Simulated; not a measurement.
# H_i (antibonding, by C) (−1) in a 108-atom cell of SiC (P6_3mc), part 2 of 2

One charge state (−1) of a hydrogen interstitial in SiC (P6_3mc), run in a cell of 108 host atoms with 1 H put in.

Plane-wave PAW DFT, r2SCAN; relaxation and single points of a defect supercell at fixed charge in a uniform background.

So far: The starting structure; Relaxing the atoms, r2SCAN.

### Step 2. Relaxing the atoms, r2SCAN (continued)

Level of this step: plane-wave PAW DFT, r2SCAN; relaxation of all atoms of a defect supercell at fixed charge in a uniform background; PAW set soft_1.

Step by step:

| step | energy less that of the first step (eV) | largest force component (eV/Å) |
| --- | --- | --- |
| 1 | 0.0000 | 2.6823 |
| 2 | -2.8355 | 1.0779 |
| 3 | -3.7782 | 0.7457 |
| 4 | -3.8588 | 0.6388 |
| 5 | -3.9769 | 0.8397 |
| 6 | -4.2045 | 1.1689 |
| 7 | -4.4213 | 1.7156 |
| 8 | -4.5996 | 0.9348 |
| 9 | -4.6568 | 0.4352 |
| 10 | -4.6614 | 0.2198 |
| 11 | -4.6727 | 0.0524 |
| 12 | -4.6730 | 0.0097 |

The atoms that moved most (Å, from the sites as typed, ahead of the random displacement, the mean shift of all atoms taken out):

```csv
atom,dx,dy,dz,length
H109,0.895,-0.527,0.413,1.118
Si51,0.000,0.004,0.663,0.663
C59,-0.017,0.006,-0.304,0.305
Si53,-0.047,-0.009,-0.083,0.096
Si101,-0.017,0.041,-0.081,0.093
Si89,0.010,-0.007,-0.082,0.082
C56,-0.045,0.002,-0.055,0.071
C93,0.047,0.035,0.038,0.070
```

The largest force component ends at 0.0097 eV/Å, within the tolerance of 0.02 eV/Å. The energy fell by 4.67 eV, counted from the randomly displaced start.

Neighbours of H109 at the end:

```csv
atom,distance (Å)
C59,1.097
Si51,1.816
Si53,2.402
Si101,2.409
Si89,2.414
C57,2.613
C45,2.635
C93,2.650
```

Among the bonds that opened: Si51–C59 1.94 to 2.91 Å.

### Step 3. Single point on the relaxed structure

The relaxed structure is kept and the sampling changed to a 2×2×2 shifted mesh. This run also reports how far each state near the gap is spread, and the spin density at the nuclei.

The sampling is now a 2×2×2 shifted mesh.

qm1_M2.point/input.yaml reads:

```yaml
crystal:
  checkpoint: "../qm1_M2.relax.run"
  host: checkpoint
total_charge: -1
basis:
  ecutwfc: 500
  xc_grid: 2
hamiltonian:
  xc: r2scan
  pseudopotentials: { kind: paw, paw: { folder: soft_1 } }
kpoints:
  mp_grid: { grid: [2, 2, 2], shift: [0.5, 0.5, 0.5] }
magnetization:
  spin_polarized: true
  initial_magnetization: 2
  spin_locking: { lock_magnetization: hard }
scf:
  occupations: { method: fermi_dirac, width: 0.01 }
  max_iter: 60
output:
  forces: true
  eigenvalues: true
  charged_corrections:
    epsilon: [7.09, 7.09, 7.35]
    static_epsilon: [10.43, 10.43, 10.95]
    defect_position: [0.490717, 0.509283, 0.565909]
  eigenstates: { localisation: true }
  populations: true
  efg: {}
checkpoint:
  read: "../qm1_M2.relax.run"
  write: "../qm1_M2.point.run"
  compress: false
  write_wavefunctions: false
  write_every: 100000
```

On the command line:

```console
> dft run input.yaml --threads 4 --pin off --max-ram 15073MiB --backend cpu --events-out ev --progress --plain --runs-dir out
```

Numbers of over 12 decimals in the logs are rounded to 6 here.

Output:

```text
[...]
crystal.checkpoint: the structure is that of <dir>, a `relax` run, at its step 12: its result, under r2scan at a charge of -1 e; 109 atoms read, 0 with a starting moment; crystal.structure_sha256 for this input is
[...]
Crystal: 109 atoms, lattice volume = 1219.587 Å³
Basis set: ecut = 500 eV, 30975 PW (Γ), exchange–correlation on 144×144×240 points (8 copies of the dense FFT grid, shifted against one another)
Bands: 327, of which v1, the nominal top of the filled ones, is band 217 counted from 1 (216 counted from 0)
Symmetry: 1 space group operations
[...]
k-points: 4 of 8 (time reversal used)
[...]
Stability of the state it starts from, as read at its close in the collinear treatment: not read, because the mixer in use, unlike msr1, does not test its closes by its own steps (another_mixer); its run was given moments
Starting moments: Σ|m| = 2 μB on 109 of 109 sites; this step starts from the density that it was given
[...]
SCF iter  17: F=-48128.590918 eV  HF=-48128.590918 eV  |F-HF|=1.05e-8  |Δ(HF+E_count)|=   9.58e-9  Δρ=4.01e-7 (↑3.19e-7 ↓4.01e-7)  dr2=1.48e-8  dr2_τ=3.92e-11  dr2_m=3.50e-10  M=2.000 μB ∫|m|=2.136 μB  ethr=1.05e-11  ⟨swp⟩=3.0  Hψ=5934  notcnv=0
SCF 1 converged in 17 iterations: F = -48128.590918 eV  dr2 = 1.48e-8
[...]
this state was not tested for a lower state beside it, because the mixer in use, unlike msr1, does not test its closes by its own steps (another_mixer; see scf.mixing.algorithm and scf.lower_state_search)
SCF converged after 17 iterations
Magnetization: 2.0000 μB (218.0000 up, 216.0000 down)
Absolute magnetization: 2.1418 μB (∫|ρ↑−ρ↓|, with the PAW one-centre terms)
[...]
Per-site moments (μB) at R_I (Å): [(0.00296397, 0.797330), (0.00278317, 0.794853), (0.00555691, 0.798150), [... 106 left out ...]
Free energy (F): -48128.590918 eV
[...]
Internal energy: -48128.585852 eV  (E = F + TS)
E sigma→0 (E₀):  -48128.588385 eV
Entropy (-TS):   -0.005066 eV (-0.046 meV/atom)
Fermi energy:    10.908306 (↑ 11.100726, ↓ 9.499468) eV
[...]
--- Forces (eV/Å), atoms counted from 1 ---
  atom   1  Si     0.07069565    -0.03121781     0.06327948
  atom   2  Si    -0.10530755     0.07762423     0.05068950
  [... 12 atoms left out ...]
  atom  15  Si     0.02351461     0.01080377    -0.00340354
  [... 7 atoms left out ...]
  atom  23  C     -0.03699492     0.02637330    -0.01049938
  [... 27 atoms left out ...]
  atom  51  Si     0.07242422    -0.04030923     0.09194405
  [... 1 atom left out ...]
  atom  53  Si     0.04810688     0.01201000    -0.02185950
  [... 3 atoms left out ...]
  atom  57  C     -0.07199425     0.01913191    -0.05010549
  [... 1 atom left out ...]
  atom  59  C     -0.04682709     0.03824415    -0.04824764
  [... 3 atoms left out ...]
  atom  63  Si     0.02255299    -0.00782423    -0.00614834
  [... 7 atoms left out ...]
  atom  71  C     -0.02885866     0.04217977    -0.00798678
  [... 29 atoms left out ...]
  atom 101  Si     0.00902665    -0.04677061    -0.02301138
  [... 7 atoms left out ...]
  atom 109  H      0.00953657    -0.00179469     0.00516354
  max |Σ_I F_I| component: 5.94e-2 eV/Å
--- PAW observables at the nuclei: V_zz in 10²¹ V/m², potentials from the cell's mean, atoms counted from 1 ---
  [... 28 lines on atoms farther from the defect left out ...]
  atom  15  Si V_zz =    -0.399820   η = 0.7803   by run symmetry: allowed
            electrostatic potential = -1359.719229 V   contact ρ = 12851.171640 e/Å³   contact ρ_s (e/Å³): all electrons +0.115908, valence +0.112118
  [... 14 lines on atoms farther from the defect left out ...]
  atom  23  C  V_zz =    +0.136324   η = 0.7468   by run symmetry: allowed
[...]
atom  51  Si V_zz =    +2.917191   η = 0.0067   by run symmetry: allowed
[...]
atom  53  Si V_zz =    -0.652285   η = 0.9394   by run symmetry: allowed
[...]
atom  57  C  V_zz =    +0.672219   η = 0.0609   by run symmetry: allowed
[...]
atom  59  C  V_zz =    +1.466978   η = 0.0064   by run symmetry: allowed
[...]
atom  63  Si V_zz =    -0.343841   η = 0.7807   by run symmetry: allowed
[...]
atom  71  C  V_zz =    +0.129535   η = 0.7954   by run symmetry: allowed
[...]
atom 101  Si V_zz =    -0.641148   η = 0.9841   by run symmetry: allowed
[...]
atom 109  H  V_zz =    +3.425472   η = 0.0012   by run symmetry: allowed
[...]
F Makov-Payne    = n/a  (the rows are of the electrons' constant alone; dft place-levels tells what screens the charge)
[...]
--- Band table (eV; the first three rows and the last of 8) ---
[...]
[... further k-points left out ...]
--- Löwdin populations: 109 sites ---
  site symbol       q [e]    m [muB]
     0     Si      2.9991     0.0108
     1     Si      2.9968     0.0122
  [... 12 atoms left out ...]
    14     Si      3.0106     0.0253
  [... 7 atoms left out ...]
    22      C      4.9234     0.0061
  [... 27 atoms left out ...]
    50     Si      3.1813     0.4641
  [... 1 atom left out ...]
    52     Si      2.9921     0.0095
  [... 3 atoms left out ...]
    56      C      4.9219     0.0143
  [... 1 atom left out ...]
    58      C      4.8524     0.0407
  [... 3 atoms left out ...]
    62     Si      3.0106     0.0253
  [... 7 atoms left out ...]
    70      C      4.9234     0.0061
  [... 29 atoms left out ...]
   100     Si      2.9926     0.0095
  [... 7 atoms left out ...]
   108      H      0.8680    -0.0043
  spilling = 0.010242 (of n_electrons = 434.000000)
```

Run time: 11 min. Hardware: 4 threads of Arm Neoverse V2, shared host; peak memory 9.9 GiB.

Reading the cycles: dr2 is the Hartree energy of the density residual (eV), the measure of convergence; HF is the Harris–Foulkes estimate of the energy, which meets the free energy F at convergence.

Under r2SCAN at a 2×2×2 shifted mesh the largest force component on this structure is 0.14 eV/Å, so it isn't at rest in these settings.

States next to the filling edge at the first k-point, on the run's own zero (eigenstates.tsv). The participation number counts the atoms that a state is spread over, of 109; bands count from 0.

| spin | band | energy (eV) | occupation | participation | largest share on | share |
| --- | --- | --- | --- | --- | --- | --- |
| down | 210 | 7.590 | 1.00 | 76.9 | C34 | 0.02 |
| down | 211 | 7.720 | 1.00 | 71.6 | C20 | 0.03 |
| down | 212 | 7.813 | 1.00 | 77.4 | C106 | 0.02 |
| down | 213 | 7.846 | 1.00 | 73.9 | C46 | 0.03 |
| down | 214 | 7.919 | 1.00 | 83.2 | C72 | 0.02 |
| down | 215 | 8.052 | 1.00 | 78.7 | C34 | 0.02 |
| down | 216 | 10.807 | 0.00 | 28.3 | Si51 | 0.15 |
| down | 217 | 11.159 | 0.00 | 100.1 | Si40 | 0.02 |
| down | 218 | 11.334 | 0.00 | 70.0 | Si64 | 0.03 |
| down | 219 | 11.421 | 0.00 | 98.5 | Si75 | 0.02 |
| down | 220 | 11.601 | 0.00 | 82.3 | Si51 | 0.03 |
| up | 212 | 7.798 | 1.00 | 77.2 | C106 | 0.02 |
| up | 213 | 7.832 | 1.00 | 73.7 | C46 | 0.03 |
| up | 214 | 7.902 | 1.00 | 83.4 | C72 | 0.02 |
| up | 215 | 8.040 | 1.00 | 78.1 | C34 | 0.02 |
| up | 216 | 9.872 | 1.00 | 12.3 | Si51 | 0.25 |
| up | 217 | 11.087 | 0.79 | 98.2 | Si40 | 0.02 |
| up | 218 | 11.240 | 0.00 | 73.5 | Si64 | 0.03 |
| up | 219 | 11.354 | 0.00 | 97.6 | Si75 | 0.02 |
| up | 220 | 11.494 | 0.00 | 75.7 | Si39 | 0.02 |
| up | 221 | 11.778 | 0.00 | 101.6 | Si17 | 0.02 |
| up | 222 | 12.089 | 0.00 | 95.4 | Si99 | 0.02 |

Löwdin populations of the atoms near the centre, and their excess over far atoms of the same element, which can also hold differences between inequivalent host sites (the log counts sites from 0):

```
 atom  distance from the centre (Å)  electrons  excess
 H109                          1.12      0.868       -
  C59                          1.25      4.852  -0.078
Si101                          1.96      2.993  -0.016
 Si53                          1.97      2.992  -0.016
  C71                          2.34      4.923  -0.007
  C23                          2.35      4.923  -0.007
  C57                          2.40      4.922  -0.009
 Si51                          2.47      3.181   0.173
```

The largest moments in the atoms' spheres: Si51 0.09, C67 0.02, C55 0.01, C103 0.01, C43 0.01, C31 0.01 μB.

Contact couplings A = (2/3) μ0 ge μB gN μN ρs / (2S h), for each element's most abundant magnetic isotope:

```csv
atom,isotope,distance from the centre (Å),contact spin density (e/Å³),A (MHz)
Si51,29Si,2.47,1.61,-106.1
C59,13C,1.25,0.265,22.1
Si85,29Si,4.92,0.269,-17.7
Si37,29Si,4.91,0.267,-17.6
C45,13C,3.43,0.210,17.5
C93,13C,3.43,0.209,17.4
C57,13C,2.40,0.186,15.5
Si49,29Si,4.27,0.210,-13.8
C67,13C,5.47,0.155,12.9
C82,13C,7.52,0.154,12.9
```

From the caveats of place-levels on the r2SCAN run of this state at a 2×2×2 shifted mesh, each cut to its opening words:

- charge −1 (2 μB): how wide its charge is, is not read beside other atoms or cores, and a band state would take no correction
- charge −1 (2 μB): its alignment with the host at atomic sites is doubtful: the mean over the far sites moves by -0.1549 eV from their farther parts to their nearer, more than [...]
- charge −1 (2 μB): its sublattices stand up to 0.0257 Å off the host's, which by the two runs' forces adds about +0.02 eV to its energy against the host's, and moves the band [...]
- charge −1 (2 μB): its moments are held at its close (magnetization.spin_locking), by a field of 0.187 eV a Bohr magneton, and its energy and levels are of the state that this [...]
- charge −1 (2 μB): flagged: stability check not made

### Step 4. Results

| Property | Result |
| --- | --- |
| charge | −1 |
| total moment | 2.00 μB, locked in the input |
| energy over the lowest state of this charge, uncorrected | 0.56 eV |
| energy gained in the first finished relaxation of this state as set up | 4.67 eV, from the start as set up |
| largest displacement from the places given at the start | 1.12 Å |
| neighbours of H109 | C 1.10, Si 1.82, Si 2.40, Si 2.41, Si 2.41, C 2.61, C 2.63, C 2.65 Å |
| states at the filling edge | filled in part |

In words: At charge −1 the cell relaxes by 4.67 eV from its start (a figure that depends in part on that start) in its first finished relaxation; after the last one (r2SCAN) atoms stand up to 1.12 Å from the places given at the start. place-levels (r2SCAN) holds charge −1 at 0 μB (lowest) and 2 μB (0.52 eV over the lowest), and puts (0/−1) at 2.11 eV above the valence top, with a gap of 2.36 eV. Another run of this charge, with another spin or start, lies 0.56 eV lower under r2SCAN at a 2×2×2 shifted mesh, so this is not the ground state. The energy fell by 4.673 eV from the randomly displaced start; against the sites as typed, H109 ends farthest off, by 1.12 Å, once the mean shift is taken out. H109 ends 1.12 Å from where it was put, so the defect's name tells the start alone. Under r2SCAN at a 2×2×2 shifted mesh, some levels at the filling edge are filled in part, under a smearing of 0.01 eV. Under r2SCAN the spin or a carrier reads as spread out; as far as it is, those hyperfine couplings shrink as the cell grows and aren't those of a centre alone. What this leaves open: r2SCAN makes the gap too small and tends to spread out bound carriers; force components of up to 0.14 eV/Å remain in a run at the final settings.

[Logs are printed without paths, hosts, clocks, repeated set-up lines and the standing remarks that a program may print on its own settings, such as how far it seeks lower states.]

[Hosts, paths, dates, database ids (printed as entryN), source tags and the programs' standing remarks are cut or masked in the printed files.]

[A defect's name tells the site on which it was built; relaxed atoms can leave that site.]

[For some hosts the program warned that the k-mesh of the response run may be too coarse for force constants and the static dielectric constant; such warnings are not shown here.]
